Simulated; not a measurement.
# BP (P6_3mc): phonon inputs changed, part 2 of 3

Which inputs matter for the phonons of BP (P6_3mc), and which break the run?

DFT LDA, scalar-relativistic, plane waves, PAW; PAW set soft_1.

So far. Step 2 (Zone-centre response): Before it was imposed, the acoustic sum rule was missed by 7.2e-5 eV/Å² and the charge sum rule by 0.0091 e. Small misses are needed for a sound result but don't prove that mesh and cutoff are converged. The lowest optical mode is real, 213 cm⁻¹.

**3. The dispersion**

Stability and thermal properties need the whole zone. Linear response on a 3×3×2 q mesh gives force constants as far as a supercell of that size would, and the tensors from the zone-centre run are typed in so that the long-range dipole term is interpolated apart.

input.yaml reads:

```yaml
crystal:
  lattice:
    - [3.1583628605, 0.0, 0.0]
    - [-1.5791814302, 2.7352224716, 0.0]
    - [0.0, 0.0, 5.2413757016]
  atoms:
    - { symbol: B, position: [0.6666666667, 0.3333333333, 0.5004742511] }
    - { symbol: B, position: [0.3333333333, 0.6666666667, 0.0004742511] }
    - { symbol: P, position: [0.6666666667, 0.3333333333, 0.8745257489] }
    - { symbol: P, position: [0.3333333333, 0.6666666667, 0.3745257489] }
kpoints:
  mp_grid: { grid: [12, 12, 8] }
hamiltonian:
  xc: lda
  pseudopotentials: { kind: paw, paw: { folder: soft_1 }, xc_functional: pbe }
scf:
  occupations: { method: fixed }
output:
  eigenvalues: true
phonons:
  method: dfpt
  qmesh: [3, 3, 2]
  temperatures: { t_max: 1000, t_step: 50 }
  qpath:
    path:
      - [[0.0, 0.0, 0.0], [0.5, 0.0, 0.0], [0.33333333, 0.33333333, 0.0], [0.0, 0.0, 0.0], [0.0, 0.0, 0.5], [0.5, 0.0, 0.5], [0.33333333, 0.33333333, 0.5], [0.0, 0.0, 0.5]]
      - [[0.5, 0.0, 0.5], [0.5, 0.0, 0.0]]
      - [[0.33333333, 0.33333333, 0.5], [0.33333333, 0.33333333, 0.0]]
    npoints: 10
  non_analytic_term:
    high_frequency_dielectric_tensor: [[8.9812, 0.0, 0.0], [0.0, 8.9812, 0.0], [0.0, 0.0, 9.487]]
    born_effective_charges:
      - { species: B, tensor: [[-0.6614, 0.0, 0.0], [0.0, -0.6614, 0.0], [0.0, 0.0, -0.6672]] }
      - { species: B, tensor: [[-0.6614, 0.0, 0.0], [0.0, -0.6614, 0.0], [0.0, 0.0, -0.6672]] }
      - { species: P, tensor: [[0.6614, 0.0, 0.0], [0.0, 0.6614, 0.0], [0.0, 0.0, 0.6672]] }
      - { species: P, tensor: [[0.6614, 0.0, 0.0], [0.0, 0.6614, 0.0], [0.0, 0.0, 0.6672]] }
    source: "zone-centre run at this cell"
```

Command:

```console
> dft run input.yaml --threads 4 --pin off --max-ram 10240MiB --backend cpu --events-out ev --progress --plain --runs-dir out
```

Numbers of over 12 decimals in the logs are rounded to 6 here.

The program printed:

```text
Warning: phonons: the dynamical matrix that this run interpolates holds no multipole term above the dipole-dipole one, and a site of this crystal is no centre of inversion, so its interpolated transverse optical and acoustic branches and sound speeds can stay off near Gamma, and the density of states and the thermodynamics with them. What a run solves at a wave vector of phonons.qpoints, Gamma apart, where the deck admits one, is free of this, and under fd what a larger phonons.supercell samples
[...]
Crystal: 4 atoms, lattice volume = 45.279 Å³
Basis set: ecut = 420 eV, 881 PW (Γ), exchange–correlation on 48×48×72 points (8 copies of the dense FFT grid, shifted against one another)
Bands: 12, of which v1, the nominal top of the filled ones, is band 8 counted from 1 (7 counted from 0)
Symmetry: 12 space group operations
k-points: 95 of 1152 (time reversal used)
[...]
SCF iter   1: F=—  HF=-1754.925545 eV  |F-HF|=—  |Δ(HF+E_count)|=         —  Δρ=9.63e-2  dr2=4.70e0  ethr=3.10e-3  ⟨swp⟩=5.0  Hψ=6779  notcnv=0  defer=172
[...]
SCF iter   9: F=-1753.235907 eV  HF=-1753.235907 eV  |F-HF|=0.00e0  |Δ(HF+E_count)|=  1.05e-11  Δρ=2.69e-8  dr2=2.27e-13  ethr=1.00e-12  ⟨swp⟩=10.8  Hψ=8754  notcnv=0
SCF 1 converged in 9 iterations: F = -1753.235907 eV  dr2 = 2.27e-13
[...]
NSCF: frozen V_eff on 95 k-points
[...]
DFPT response loops at q = (0, 0, 0) (fractional): preconditioner auto → Resta (q_TF=auto, 2.294 Å⁻¹)  ε∞=8.7 (no band partly filled); β = 1.00, the filter's whole step (`scf.mixing.beta` (0.50) is not read by the response loops at its default; to damp them type it under 1.00, their step now; it binds the ground state too); Broyden in place of MSR1
[...]
SCF converged after 9 iterations
Free energy (F): -1753.235907 eV
[...]
Internal energy: -1753.235907 eV  (E = F + TS)
E sigma→0 (E₀):  -1753.235907 eV
Fermi energy:    9.785014 eV
[...]
--- Band table (eV; the first three rows and the last of 95) ---
  k-point 0: bands = [... 4 lower, 7.6248, 9.3210, 9.7850, 9.7850, 12.5137, 12.5137, 12.9826, 13.1322]
  k-point 1: bands = [... 4 lower, 7.6810, 8.7435, 9.6457, 9.6457, 12.6426, 12.6426, 13.1654, 13.2357]
  k-point 2: bands = [... 4 lower, 7.8472, 7.8472, 9.3027, 9.3027, 12.9723, 12.9723, 13.2608, 13.5644]
  k-point 94: bands = [... 4 lower, 3.0824, 3.0824, 6.8662, 6.8662, 12.9514, 12.9514, 14.5238, 14.5238]
--- Phonons (Γ-DFPT): 4 representative perturbations + reference (Σ response iterations 12) ---
  ASR residual: 3.853e-6 → 0.000e0 eV/Å²; symmetrization residual: 2.929e-7 eV/Å²
  ASR residual per site (eV/Å²): 3.85e-6 3.85e-6 3.03e-6 3.03e-6
[...]
--- Phonons (arbitrary-q DFPT): 6 irreducible q on the 3×3×2 mesh ---
  q = [0.0000, 0.0000, 0.0000] (star 1, of the zone-centre solve; hermiticity 2.35e-8, symmetrization 6.47e-12): -0.00 -0.00 0.00 213.45 213.45 519.45 774.70 779.75 779.75 807.08 817.63 817.63
  q = [0.0000, 0.0000, -0.5000] (star 1, 4 solved perturbations in 902 linear systems a pass and spin channel, the states on 320 of 1152 k-point pairs; hermiticity 4.03e-6, symmetrization 1.77e-6): 169.46 169.46 169.46 169.46 360.96 360.96 796.17 796.17 796.17 796.17 800.21 800.21
  q = [0.0000, 0.3333, 0.0000] (star 6, 12 solved perturbations on 624 of 1152 k-point pairs; hermiticity 3.53e-8, symmetrization 3.72e-8): 204.82 247.54 289.63 391.86 425.11 462.72 702.64 736.31 759.52 783.31 789.69 817.59
[...]
sum rule: each row above includes the acoustic sum rule's correction from the zone centre's row sums; it moved no ω² by more than (0.31 cm⁻¹)²
  mesh force constants: q→R imaginary residual 1.37e-16; ASR residual 3.853e-6 → 0.000e0 eV/Å²; symmetrization residual 3.197e-14 eV/Å²
  interpolated dispersion: 94 rows × 12 modes
  density of states and harmonic sums: on the 24×24×12 q-mesh, interpolated from the force constants of a 3×3×2 supercell (with the dipole–dipole term of supplied tensors)
  largest difference from the sums on the solved wave vectors: F 2.29e-2 eV, S 3.72e-5 and C_V 1.43e-5 eV/K
  zero-point energy: 0.410150 eV/cell   skipped modes (ω ≤ 0): 3   left out of the sums: 3.62e-5 of the cell's modes: C_V's classical limit lies that fraction below 3 k_B per atom; for a crystal, a wire or a layer, F and S can be off by more, and a phonons.interpolated_qmesh denser along its periods is the remedy for the sampling
```

The job ended after 2.3 min (4 threads of Intel Xeon Platinum 8488C (Sapphire Rapids), shared host; peak memory 1.2 GiB; 8.7 min of CPU time).

Numbers from this step:

```yaml
sum_rule_residual_before_enforcement: 3.85e-6 eV/Å²
lowest_frequency_on_the_path: 0 cm⁻¹
highest_frequency_on_the_path_or_at_a_solved_wavevector: 825.7 cm⁻¹
mean_frequency: 551.3 cm⁻¹
debye_temperature_second_moment: 1107 K
logarithmic_mean_frequency: 496.4 cm⁻¹
lowest_mode_on_the_q_mesh_acoustic_modes_at_gamma_apart: 169.5 cm⁻¹
zero_point_energy_per_atom: 102.5 meV
heat_capacity_at_300_k: 14.5 J/(mol atoms K)
vibrational_entropy_at_300_k: 9.923 J/(mol atoms K)
edges_of_the_widest_gap_between_branches_on_path_and_mesh: 519.4, 679.1 cm⁻¹
```

Frequencies (cm⁻¹) solved at each irreducible wavevector; negative means imaginary. Frequencies by wavevector, by row:

```csv
q in reciprocal lattice units,star,mode 1,mode 2,mode 3,mode 4,mode 10,mode 11,mode 12
0 0 0,1,0,0,0,213.4,807.1,817.6,817.6
0 0 -0.5,1,169.5,169.5,169.5,169.5,796.2,800.2,800.2
0 0.3333 0,6,204.8,247.5,289.6,391.9,783.3,789.7,817.6
0 0.3333 -0.5,6,260.6,260.6,298.4,298.4,755.2,801.3,801.3
0.3333 0.3333 0,2,362.5,362.5,375.7,420,761.8,770.3,810.5
0.3333 0.3333 -0.5,2,281.2,281.2,408,408,746.1,783.6,783.6
```

Symmetry leaves 6 wavevectors to solve. The lowest mode among them, the acoustic zeros apart, lies at q = (0, 0, -0.5) and is real, 169 cm⁻¹.

**4. Test: three SCF iterations**

The change under test: three SCF iterations. The ground state may not be reached. Against the base run the input also has no typed dielectric and Born tensors and no q mesh.

input.yaml, the sections that differ from step 3:

```yaml
scf:
  occupations: { method: fixed }
  max_iter: 3
phonons:
  method: dfpt
# crystal, kpoints, hamiltonian, output: as in step 3
```

The program printed:

```text
Engine: dft, x86_64-unknown-linux-gnu
Pseudopotentials: kind: paw
Pseudopotential: B, paw, valence charge 3, recommended cutoff 420 eV (normal), soft_1/B.paw
Pseudopotential: P, paw, valence charge 5, recommended cutoff 420 eV (normal), soft_1/P.paw
Functional definition: SPW92
  exchange = slater_x
  correlation = pw_c
Crystal: 4 atoms, lattice volume = 45.279 Å³
Basis set: ecut = 420 eV, 881 PW (Γ), exchange–correlation on 48×48×72 points (8 copies of the dense FFT grid, shifted against one another)
Bands: 12, of which v1, the nominal top of the filled ones, is band 8 counted from 1 (7 counted from 0)
Symmetry: 12 space group operations
k-points: 320 of 1152 (irreducible under 2 space group operations, time reversal used)
Non-local potential: B, projectors of the file, l = 0: 2, l = 1: 2, l = 2: 1
Non-local potential: P, projectors of the file, l = 0: 2, l = 1: 2, l = 2: 1
PAW form: soft (Blöchl's): semilocal exchange-correlation on the pseudo side does not see the compensation charge
PAW frozen core: B, regenerated for the run's functional, and the local potential with it (the file was generated under x = pbe(κ = 0.804, μ = 0.219515), c = pbe(β = 0.066725))
PAW frozen core: P, regenerated for the run's functional, and the local potential with it (the file was generated under x = pbe(κ = 0.804, μ = 0.219515), c = pbe(β = 0.066725))
PAW one-centre angular grid: B, 110 points (default); XC on 64 Gauss nodes
PAW one-centre angular grid: P, 110 points (default); XC on 64 Gauss nodes
Initial density: superposition of atomic densities (chi_scale 0.1, normalization cell, long waves kept (reshape's long-wave potential 0.00 eV rms))
Initial wavefunctions: pseudopotential atomic-orbital guess
Functional: x = slater, c = lda
SCF iter   1: F=—  HF=-1754.926324 eV  |F-HF|=—  |Δ(HF+E_count)|=         —  Δρ=9.67e-2  dr2=4.73e0  ethr=3.10e-3  ⟨swp⟩=7.7  Hψ=54180  notcnv=0
preconditioner: auto → none  [insulator: Δε(μ)=2.009 eV  Ē_g=11.082 eV  n_scr=2 (ndim 8)  ℏωp=22.1 eV  f_vac=0.000  ε∞_Penn≈5.0]
SCF iter   2: F=—  HF=-1753.350145 eV  |F-HF|=—  |Δ(HF+E_count)|=    1.58e0  Δρ=2.99e-2  dr2=3.11e-1  ethr=3.10e-3  ⟨swp⟩=8.5  Hψ=37521  notcnv=0
SCF iter   3: F=—  HF=-1753.246561 eV  |F-HF|=—  |Δ(HF+E_count)|=   1.04e-1  Δρ=1.11e-2  dr2=3.48e-2  ethr=1.94e-3  ⟨swp⟩=7.1  Hψ=31312  notcnv=0
Error: did not converge after 3 iterations: dr2 = 3.48e-2 (threshold 1.00e-10), under the density mixer `msr1`, which `scf.mixing.algorithm: auto` chose by the deck's other keys (type `scf.mixing.algorithm: msr1` to keep it); at k-index 0, counted from 0 in this SCF's own list of k-points, the highest band that the last eigensolve's fill by count filled, 9.692131 eV, and the lowest that it left empty, 12.476619 eV, l [...]
```

Wall time 3.5 s (4 threads); peak memory 0.58 GiB.

No converged result was reached; the numbers in the log don't describe the system.

The program's message: “did not converge after 3 iterations: dr2 = 3.48e-2 (threshold 1.00e-10), under the density mixer `msr1`, which `scf.mixing.algorithm: auto` chose by the deck's other keys (type `scf.mixing.algorithm: …”

The fault put into the input: too few SCF iterations.

**5. Test: a typed displacement of 0.08 Å**

The change under test: a typed displacement of 0.08 Å. A short step drowns in force noise and a long one picks up anharmonic terms. Against the base run the input also has finite displacements, to which this key belongs, in place of linear response, in the unit cell and no typed dielectric and Born tensors.

Edit input.yaml of step 4 so:

```diff
@@ -17,3 +17,2 @@
   occupations: { method: fixed }
-  max_iter: 3
 output:
@@ -21,2 +20,4 @@
 phonons:
-  method: dfpt
+  method: fd
+  supercell: [1, 1, 1]
+  amplitude: 0.08
```

The program printed:

```text
[...]
Crystal: 4 atoms, lattice volume = 45.279 Å³
Basis set: ecut = 420 eV, 881 PW (Γ)
Bands: 12, of which v1, the nominal top of the filled ones, is band 8 counted from 1 (7 counted from 0)
Symmetry: 12 space group operations
k-points: 95 of 1152 (time reversal used)
[...]
SCF iter   1: F=—  HF=-1754.925544 eV  |F-HF|=—  |Δ(HF+E_count)|=         —  Δρ=9.63e-2  dr2=4.70e0  ethr=3.10e-3  ⟨swp⟩=5.0  Hψ=6779  notcnv=0  defer=172
[...]
SCF iter   7: F=-1753.235907 eV  HF=-1753.235907 eV  |F-HF|=3.66e-10  |Δ(HF+E_count)|=   1.02e-8  Δρ=1.06e-6  dr2=5.55e-10  ethr=6.25e-12  ⟨swp⟩=8.8  Hψ=9308  notcnv=0
SCF 1 converged in 7 iterations: F = -1753.235907 eV  dr2 = 5.55e-10
[...]
Symmetry: 2 space group operations
k-points: 320 of 1152 (time reversal used)
[...]
iter 1 solved again at ethr=2.02e-4 eV; its pass at ethr=3.10e-3 eV (dr2=3.23e-2 eV) is discarded
[...]
SCF iter   9: F=-1753.172429 eV  HF=-1753.172429 eV  |F-HF|=4.55e-12  |Δ(HF+E_count)|=  3.59e-11  Δρ=3.84e-7  dr2=2.97e-11  ethr=1.00e-12  ⟨swp⟩=5.1  Hψ=14514  notcnv=0
SCF 2 converged in 9 iterations: F = -1753.172429 eV  dr2 = 2.97e-11
[...]
SCF iter   8: F=-1753.171606 eV  HF=-1753.171606 eV  |F-HF|=1.32e-11  |Δ(HF+E_count)|=  2.13e-10  Δρ=3.93e-7  dr2=4.36e-11  ethr=1.00e-12  ⟨swp⟩=5.1  Hψ=14550  notcnv=0
SCF 3 converged in 8 iterations: F = -1753.171606 eV  dr2 = 4.36e-11
[...]
SCF iter   9: F=-1753.161795 eV  HF=-1753.161795 eV  |F-HF|=6.14e-12  |Δ(HF+E_count)|=  4.23e-11  Δρ=2.54e-7  dr2=1.80e-11  ethr=1.00e-12  ⟨swp⟩=5.0  Hψ=13968  notcnv=0
SCF 4 converged in 9 iterations: F = -1753.161795 eV  dr2 = 1.80e-11
[...]
SCF iter   7: F=-1753.170916 eV  HF=-1753.170916 eV  |F-HF|=3.00e-11  |Δ(HF+E_count)|=  1.43e-10  Δρ=5.12e-7  dr2=7.31e-11  ethr=1.00e-12  ⟨swp⟩=3.9  Hψ=17312  notcnv=0
SCF 5 converged in 7 iterations: F = -1753.170916 eV  dr2 = 7.31e-11
SCF converged after 7 iterations
Free energy (F): -1753.235907 eV
[...]
Internal energy: -1753.235907 eV  (E = F + TS)
E sigma→0 (E₀):  -1753.235907 eV
Fermi energy:    9.785013 eV
[...]
--- Forces (eV/Å), atoms counted from 1 ---
  atom   1  B      0.00000000     0.00000000     0.00004209
  atom   2  B     -0.00000000    -0.00000000     0.00004209
  atom   3  P     -0.00000000     0.00000000    -0.00004911
  atom   4  P      0.00000000    -0.00000000    -0.00004911
  max |Σ_I F_I| component: 1.40e-5 eV/Å
--- Band table (eV; the first three rows and the last of 95) ---
  k-point 0: bands = [... 4 lower, 7.6248, 9.3210, 9.7850, 9.7850, 12.5137, 12.5137, 12.9826, 13.1322]
  k-point 1: bands = [... 4 lower, 7.6810, 8.7435, 9.6457, 9.6457, 12.6426, 12.6426, 13.1654, 13.2357]
  k-point 2: bands = [... 4 lower, 7.8472, 7.8472, 9.3027, 9.3027, 12.9723, 12.9723, 13.2608, 13.5644]
  k-point 94: bands = [... 4 lower, 3.0824, 3.0824, 6.8662, 6.8662, 12.9514, 12.9514, 14.5238, 14.5238]
--- Phonons: 4 displaced members + reference (amplitude 0.08 Å, Σ member SCF iterations 33) ---
  symmetry images taken by strict's conditions (phonons.symmetry_images: auto; settled by no image being taken that strict refuses); asymmetry of the core-correction force 1.4e-7 eV/Å at the most on a site, 3.4e-7 eV/Å summed over every site of the supercell
  ASR residual: 1.238e-1 → 0.000e0 eV/Å²; symmetrization residual: 1.268e-1 eV/Å²
  largest component of a force at the reference: 4.9e-5 eV/Å
  ASR residual per site (eV/Å²): 1.24e-1 1.24e-1 1.24e-1 1.24e-1
[...]
```

The job ended after 12 s (4 threads; peak memory 0.64 GiB; 44 s of CPU time).

Numbers from this step:

```
gap on the k-mesh                                       : 0.7851 eV
sum-rule residual before enforcement                    : 0.1238 eV/Å²
highest optical mode at the zone centre (no LO-TO term) : 817.4 cm⁻¹
lowest optical zone-centre mode                         : 211.0 cm⁻¹
```

Without the LO-TO term. Patterns of degenerate modes are one choice out of their space. Modes at Γ, with each element's share of the kinetic energy:

```csv
mode,frequency (cm⁻¹),symmetry,B %,P %
1,0.0,acoustic,26,74
2,0.0,acoustic,26,74
3,0.0,acoustic,26,74
4,211.0,E2,24,76
5,211.0,E2,24,76
6,519.2,B1,0,100
7,774.3,B1,100,0
8,780.2,E2,76,24
9,780.2,E2,76,24
10,806.4,A1,74,26
11,817.4,E1,74,26
12,817.4,E1,74,26
```

With finite displacements and a typed displacement of 0.08 Å in place of linear response, the modes at Γ move by up to 2.4 cm⁻¹.

**6. Test: a typed displacement of 0.01 Å**

The change under test: a typed displacement of 0.01 Å. A short step drowns in force noise and a long one picks up anharmonic terms. Against the base run the input also has finite displacements, to which this key belongs, in place of linear response, in the unit cell and no typed dielectric and Born tensors.

Edit input.yaml of step 5 so:

```diff
@@ -22,2 +22,2 @@
   supercell: [1, 1, 1]
-  amplitude: 0.08
+  amplitude: 0.01
```

The program printed:

```text
[...]
Crystal: 4 atoms, lattice volume = 45.279 Å³
Basis set: ecut = 420 eV, 881 PW (Γ)
Bands: 12, of which v1, the nominal top of the filled ones, is band 8 counted from 1 (7 counted from 0)
Symmetry: 12 space group operations
k-points: 95 of 1152 (time reversal used)
[...]
SCF iter   1: F=—  HF=-1754.925544 eV  |F-HF|=—  |Δ(HF+E_count)|=         —  Δρ=9.63e-2  dr2=4.70e0  ethr=3.10e-3  ⟨swp⟩=5.0  Hψ=6779  notcnv=0  defer=172
[...]
SCF iter   7: F=-1753.235907 eV  HF=-1753.235907 eV  |F-HF|=3.66e-10  |Δ(HF+E_count)|=   1.02e-8  Δρ=1.06e-6  dr2=5.55e-10  ethr=6.25e-12  ⟨swp⟩=8.8  Hψ=9308  notcnv=0
SCF 1 converged in 7 iterations: F = -1753.235907 eV  dr2 = 5.55e-10
[...]
Symmetry: 2 space group operations
k-points: 320 of 1152 (time reversal used)
[...]
SCF iter   1: F=—  HF=-1753.235099 eV  |F-HF|=—  |Δ(HF+E_count)|=         —  Δρ=1.01e-3  dr2=5.18e-4  ethr=2.21e-6  ⟨swp⟩=2.4  Hψ=23711  notcnv=0  defer=626
eigensolver tolerance schedule calibrated: the retry pair's looser diagonalisation under-reported the residual by θ = 0.32 (0.10/decade); ethr = c·dr2/N_el runs at the constant in force after the calibration composes with the one it found (an armed cap, an earlier calibration), c = 9.7e-2
[...]
SCF iter   2: F=—  HF=-1753.234938 eV  |F-HF|=—  |Δ(HF+E_count)|=   1.60e-4  Δρ=3.84e-4  dr2=1.18e-4  ethr=2.21e-6  ⟨swp⟩=2.4  Hψ=6544  notcnv=0  defer=640
[...]
SCF iter   8: F=-1753.234906 eV  HF=-1753.234906 eV  |F-HF|=4.09e-12  |Δ(HF+E_count)|=  8.73e-11  Δρ=1.92e-7  dr2=1.11e-11  ethr=1.00e-12  ⟨swp⟩=5.0  Hψ=14069  notcnv=0
SCF 2 converged in 8 iterations: F = -1753.234906 eV  dr2 = 1.11e-11
[...]
SCF iter   5: F=-1753.234904 eV  HF=-1753.234904 eV  |F-HF|=3.32e-11  |Δ(HF+E_count)|=  7.96e-11  Δρ=7.30e-7  dr2=4.84e-11  ethr=1.00e-12  ⟨swp⟩=3.7  Hψ=16225  notcnv=0
SCF 3 converged in 5 iterations: F = -1753.234904 eV  dr2 = 4.84e-11
[...]
SCF iter   7: F=-1753.234813 eV  HF=-1753.234813 eV  |F-HF|=2.50e-12  |Δ(HF+E_count)|=  3.41e-10  Δρ=6.95e-7  dr2=9.07e-11  ethr=1.00e-12  ⟨swp⟩=3.9  Hψ=16806  notcnv=0
SCF 4 converged in 7 iterations: F = -1753.234813 eV  dr2 = 9.07e-11
[...]
SCF iter   5: F=-1753.234831 eV  HF=-1753.234831 eV  |F-HF|=1.52e-11  |Δ(HF+E_count)|=  5.39e-11  Δρ=2.80e-7  dr2=2.68e-11  ethr=1.00e-12  ⟨swp⟩=5.0  Hψ=14192  notcnv=0
SCF 5 converged in 5 iterations: F = -1753.234831 eV  dr2 = 2.68e-11
SCF converged after 7 iterations
Free energy (F): -1753.235907 eV
[...]
Internal energy: -1753.235907 eV  (E = F + TS)
E sigma→0 (E₀):  -1753.235907 eV
Fermi energy:    9.785013 eV
[...]
--- Forces (eV/Å), atoms counted from 1 ---
  atom   1  B      0.00000000     0.00000000     0.00004209
  atom   2  B     -0.00000000    -0.00000000     0.00004209
  atom   3  P     -0.00000000     0.00000000    -0.00004911
  atom   4  P      0.00000000    -0.00000000    -0.00004911
  max |Σ_I F_I| component: 1.40e-5 eV/Å
--- Band table (eV; the first three rows and the last of 95) ---
  k-point 0: bands = [... 4 lower, 7.6248, 9.3210, 9.7850, 9.7850, 12.5137, 12.5137, 12.9826, 13.1322]
  k-point 1: bands = [... 4 lower, 7.6810, 8.7435, 9.6457, 9.6457, 12.6426, 12.6426, 13.1654, 13.2357]
  k-point 2: bands = [... 4 lower, 7.8472, 7.8472, 9.3027, 9.3027, 12.9723, 12.9723, 13.2608, 13.5644]
  k-point 94: bands = [... 4 lower, 3.0824, 3.0824, 6.8662, 6.8662, 12.9514, 12.9514, 14.5238, 14.5238]
[...]
ASR residual: 2.242e-3 → 0.000e0 eV/Å²; symmetrization residual: 1.858e-3 eV/Å²
  largest component of a force at the reference: 4.9e-5 eV/Å
  ASR residual per site (eV/Å²): 1.79e-3 1.79e-3 2.24e-3 2.24e-3
[...]
```

Elapsed: 10 s, on 4 threads; peak memory 0.64 GiB; 37 s of CPU time.

This step gave:

| Quantity | Value |
| --- | --- |
| sum-rule residual before enforcement | 0.002242 eV/Å² |
| highest optical mode at the zone centre (no LO-TO term) | 817.6 cm⁻¹ |
| lowest optical zone-centre mode | 213.4 cm⁻¹ |

Without the LO-TO term. Patterns of degenerate modes are one choice out of their space. Modes at Γ, with each element's share of the kinetic energy:

```csv
mode,frequency (cm⁻¹),symmetry,B %,P %
1,0.0,acoustic,26,74
2,0.0,acoustic,26,74
3,0.0,acoustic,26,74
4,213.4,E2,24,76
5,213.4,E2,24,76
6,519.4,B1,0,100
7,774.7,B1,100,0
8,779.8,E2,76,24
9,779.8,E2,76,24
10,807.1,A1,74,26
11,817.6,E1,74,26
12,817.6,E1,74,26
```

With finite displacements and a typed displacement of 0.01 Å in place of linear response, the modes at Γ move by less than 0.1 cm⁻¹.

(Part 2 of 3 ends here.)

[Logs are printed without paths, hosts, clocks, repeated set-up lines and the standing remarks that a program may print on its own settings, such as how far it seeks lower states.]

[Hosts, paths, dates, database ids (printed as entryN), source tags and the programs' standing remarks are cut or masked in the printed files.]
